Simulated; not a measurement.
Entries from a set of simulations; values are calculated unless marked as measured.

### Polarisability and absorbance of two-dimensional VBrClO (model structure)

The cell holds 4 atoms: 1 Br, 1 V, 1 Cl and 1 O. Cell: a = 3.625 Å, b = 3.614 Å, c = 30.714 Å, α = 90.0°, β = 90.0°, γ = 90.0°. The Cl of the upper face replaced by Br in a single layer of VCl2O; then relaxed. Vacuum lies along c.

```yaml
method: DFT, PBE+U, plane-wave PAW, default files, scalar-relativistic, independent-particle optical response without local fields (and 2 further levels or steps)
program: unnamed code
settings_of_one_run: response mesh 14×14×1, line width 0.05 eV, cutoff 420 eV, Gaussian occupations, smearing width 0.02 eV, geometry relaxed, collinear spin, starting moments 0 2 0 0 μB
cost: 3 runs, 1.7 min in all on 4 threads of AMD EPYC 9R45, shared host (the runs of this entry)
notes: The run is spin-polarised, with a total moment of 1.00 μB a cell (absolute 1.58). Values taken over the cell’s volume include its vacuum. The program’s warnings: optics gap not shown off mesh. Excitons and phonon-assisted transitions are missing, and so are local fields. The magnetic state comes from one start and need not be the lowest.
gap_on_the_path: 0.528 eV
static_polarisability_along_x: 3.55 Å
onset_0p5_absorbance_or_the_direct_gap_if_higher: 0.546 eV
strongest_absorbance_peak: 3.91 eV
peak_absorbance: 15.1 %
```

At this level (PBE+U, independent particles) the VBrClO sheet has a static in-plane polarisability of 3.55 Å and absorbs 1.1 % of green light at normal incidence (E ∥ x). In the base run the highest peak of the absorbance is 15.1 % of normally incident light, at 3.91 eV (E ∥ x, up to 10 eV).

[Logs are printed without paths, hosts, clocks, repeated set-up lines and the standing remarks that a program may print on its own settings, such as how far it seeks lower states.]

[Hosts, paths, dates, database ids (printed as entryN), source tags and the programs' standing remarks are cut or masked in the printed files.]
